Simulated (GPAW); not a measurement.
# Cost against accuracy in the optics of AgBr, part 2 of 2

How far do the settings move the optical read-outs of AgBr? The cell comes from an older database entry, whose edges can differ from later determinations, mostly by under a per cent.

GPAW 26.7.0; DFT, PBE, plane-wave PAW (GPAW data sets), scalar-relativistic, RPA, optical limit.

So far. Step 6 (ALDA kernel): ε∞ goes from 5.71 to 5.82 and the main peak stays at 4.41 eV, at about the same cost with the bands' step included (this step alone took 5.5 s, against 4.4 s). Step 7 (Fewer bands): ε∞ goes from 5.71 to 5.47 and the main peak stays at 4.41 eV, at about the same cost with the bands' step included (this step alone took 3.2 s, against 4.4 s).

The database entry behind the starting cell differs from later determinations by our own check (about 0.6 % short of the room-temperature cell), so it need not match the best structure at ambient conditions.

## Step 8: Coarser mesh, 6×6×6

A change of the response mesh tests the sum over the zone.

This step: DFT, PBE, plane-wave PAW (GPAW data sets), scalar-relativistic, bands at fixed density (GPAW 26.7.0).

The input, nscf.py:

```python
from ase.dft.bandgap import bandgap
from gpaw import GPAW, FermiDirac

calc = GPAW('gs.gpw').fixed_density(kpts={'size': (6, 6, 6), 'gamma': True}, nbands=32, convergence={'bands': 26},
                                    occupations=FermiDirac(0.001), txt='nscf.txt')
print('gap (eV)', bandgap(calc, output=None)[0])
print('direct gap (eV)', bandgap(calc, direct=True, output=None)[0])
calc.write('full.gpw', mode='all')
```

Launch:

```console
$ OMP_NUM_THREADS=1 python nscf.py
```

Numbers of over 12 decimals in the logs are rounded to 6 here.

Output:

```text
Diagonalizing LCAO Hamiltonian
Converting LCAO to pw mode
convergence criteria:
- Maximum integral of absolute [eigenst]ate change: 4e-08 eV^2 / valence electron
maximum number of iterations: 150

SCF iterations
|iter     |      energy | eigst |  dens |
|iter:   1||             | +2.56 |       |
|iter:   2||             | +0.72 |       |
|iter:   3||             | -1.41 |       |
|iter:   4||             | -3.08 |       |
|iter:   5||             | -4.86 |       |
|iter:   6||             | -6.22 |       |
|iter:   7||             | -7.33 |       |
|iter:   8||             | -8.24c|       |
SCF steps: 8
  __  _  _
 | _ |_)|_||  |
 |__||  | ||/\| - 26.7.0

Versions:
  Python: 3.12.14
  ASE:    3.29.0
  Numpy:  2.5.5
  Scipy:  1.18.1
  Libxc:  7.0.0

Input parameters:
  mode=PW(ecut=450.000000),
  convergence={'bands': 26},
  gpts=array([20, 20, 20]),
  kpts=MonkhorstPack(size=(6, 6, 6), gamma=True),
  maxiter=150,
  nbands=32,
  occupations=Occupations(name='fermi-dirac', width=0.001, fixmagmom=False),
  parallel={},
  xc=XC(name='PBE')

--- standard output ---
gap (eV) 0.654655
direct gap (eV) 2.614624
```

Run time: 6 s. Hardware: 1 thread of Arm Neoverse V2, shared host; peak memory 0.15 GiB.

Against step 2 (now k-mesh 6×6×6), the gap on the k-mesh stays at 0.65 eV.

## Step 9: Dielectric function on the coarser mesh, 6×6×6

The spectrum is a sum over the zone, so the mesh is the first thing to converge.

This step: DFT, PBE, plane-wave PAW (GPAW data sets), scalar-relativistic, RPA, optical limit (GPAW 26.7.0).

The input, df.py:

```python
from gpaw.response.df import DielectricFunction

df = DielectricFunction('full.gpw', frequencies={'type': 'nonlinear', 'domega0': 0.03, 'omega2': 8},
                        ecut=50,
                        eta=0.2,
                        nbands=26,
                        txt='df.txt')
for direction in ['x']:
    df.get_dielectric_function(xc='RPA', direction=direction, filename=f'df_{direction}.csv')
```

Launch:

```console
$ OMP_NUM_THREADS=1 python df.py
```

Output:

```text
Using integrator: PointIntegrator
NonLinearFrequencyDescriptor(from 0.000 to 79.533 eV, 519 points)
Nonperiodic BCs:  [False False False]
Using integrator: PointIntegrator
NonLinearFrequencyDescriptor(from 0.000 to 79.533 eV, 519 points)
Nonperiodic BCs:  [False False False]

Calculating chi0 body with:
    Ground state adapter containing:
    Number of spins: 1
    Number of kpoints: 216
    Number of irreducible kpoints: 16
    Number of completely occupied states: 12
    Number of partially occupied states: 12

    Linear response parametrization:
    q_c: [0.0, 0.0, 0.0]
[...]
Calculating chi0 optical extensions with:
    Ground state adapter containing:
    Number of spins: 1
    Number of kpoints: 216
    Number of irreducible kpoints: 16
    Number of completely occupied states: 12
    Number of partially occupied states: 12

    Linear response parametrization:
    Number of frequency points: 519
    Planewave cutoff: 50.0
    Number of bands: 26
    Number of planewaves: 27
    Broadening (eta): 0.2
Integrating chi0 head and wings.

Symmetries of q_c:
    Direct symmetries (Uq -> q): 48
    Indirect symmetries (TUq -> q): 0
In total 48 allowed symmetries.

16 groups of equivalent kpoints. 92.592593% reduction.

Integral kind: spectral function wings
```

It took 2.7 s on 1 thread; peak memory 0.23 GiB.

Numbers from this step:

| Quantity | Value |
| --- | --- |
| electronic dielectric constant ε∞, mean over x, y and z (by symmetry where fewer were run) | 5.860 |

The sum runs over mesh points 0.32 Å⁻¹ apart with no interpolation, so peaks are partly noise of the mesh, and static values can be far off.

The Im ε has structure finer than the step of the table below, so its rows give means over 1 eV, whole bins alone (the curve runs from 0 to 19.1 eV). Peaks (eV: height): base run 4.4: 9.62; dielectric function on the coarser mesh, 6×6×6 4.7: 9.90, 7.0: 5.09.

The runs together. Im ε against photon energy; means over each step:

| photon energy (eV) | base run | dielectric function on the coarser mesh, 6×6×6 |
| --- | --- | --- |
| 1 | 0.0923 | 0.104 |
| 2 | 0.364 | 0.488 |
| 3 | 2.31 | 2.82 |
| 4 | 7.01 | 7.01 |
| 5 | 6.90 | 7.02 |
| 6 | 4.17 | 3.39 |
| 7 | 3.22 | 4.27 |
| 8 | 3.69 | 3.26 |
| 9 | 2.87 | 2.89 |
| 10 | 2.81 | 2.84 |
| 11 | 2.30 | 2.28 |
| 12 | 1.93 | 1.93 |
| 13 | 1.31 | 1.33 |
| 14 | 0.951 | 0.932 |
| 15 | 0.871 | 0.855 |
| 16 | 0.813 | 0.861 |
| 17 | 0.691 | 0.644 |
| 18 | 0.684 | 0.670 |

ε∞ goes from 5.71 to 5.86, in 47 % of the base run's time with the bands' step included (this step alone took 2.7 s, against 4.4 s).

## Step 10: Runs side by side

Times include the step that made the bands; memory is that of the last step alone.

Times are for 1 thread of Arm Neoverse V2, shared host. The runs compared:

| no. | run | electronic dielectric constant ε∞, mean over x, y and z (by symmetry where fewer were run) | time | memory (GiB) |
| --- | --- | --- | --- | --- |
| 1 | dielectric function, RPA | 5.707 | 19 s | 0.24 |
| 2 | local-field cutoff, 20 eV | 5.707 | 18 s | 0.22 |
| 3 | bootstrap kernel with scissors of 2 eV | 5.242 | 19 s | 0.24 |
| 4 | ALDA kernel | 5.816 | 20 s | 0.51 |
| 5 | fewer bands | 5.468 | 17 s | 0.23 |
| 6 | dielectric function on the coarser mesh, 6×6×6 (k not converged) | 5.860 | 8.7 s | 0.23 |

## Step 11: Summary of results

```yaml
electronic_dielectric_constant_eps_infinity_mean_over_x_y_and_z_by_symmetry_where_fewer_were_run_rpa: 5.71
main_peak_of_im_epsilon_first_axis: 4.41 eV
```

**Reading.** ε∞ moves most in “bootstrap kernel with scissors of 2 eV” (-8 %), “fewer bands” (-4 %) and “dielectric function on the coarser mesh, 6×6×6” (+3 %). It changes by under 1 % in “local-field cutoff, 20 eV”. On the mesh the gap is 0.65 eV and the least direct gap 2.61 eV, so on this mesh the band edges lie at different points. Across the runs of step 10 the electronic dielectric constant ε∞, mean over x, y and z (by symmetry where fewer were run) runs from 5.24 (bootstrap kernel with scissors of 2 eV) to 5.86 (dielectric function on the coarser mesh, 6×6×6 (k not converged)). In the base spectrum excitons and phonon-assisted transitions are missing; PBE gaps are as a rule too small, which pulls the onset down and ε∞ up. Long-range and bootstrap kernels model the attraction of electron and hole only roughly. The sum runs over mesh points, so small or evenly spaced maxima can still be ripples of the mesh. The curves end at 19 eV, about where the summed bands run out. In this version of GPAW the matrix elements of the optical limit are incomplete, which can lower ε − 1 by up to a tenth where first-row anions or d states rule, and shift it by more in d metals.

[Machine, clock and banner lines and Python warnings are left out of the logs.]

[Logs are printed without paths, hosts, clocks, repeated set-up lines and the standing remarks that a program may print on its own settings, such as how far it seeks lower states.]

[Hosts, paths, dates, database ids (printed as entryN), source tags and the programs' standing remarks are cut or masked in the printed files.]
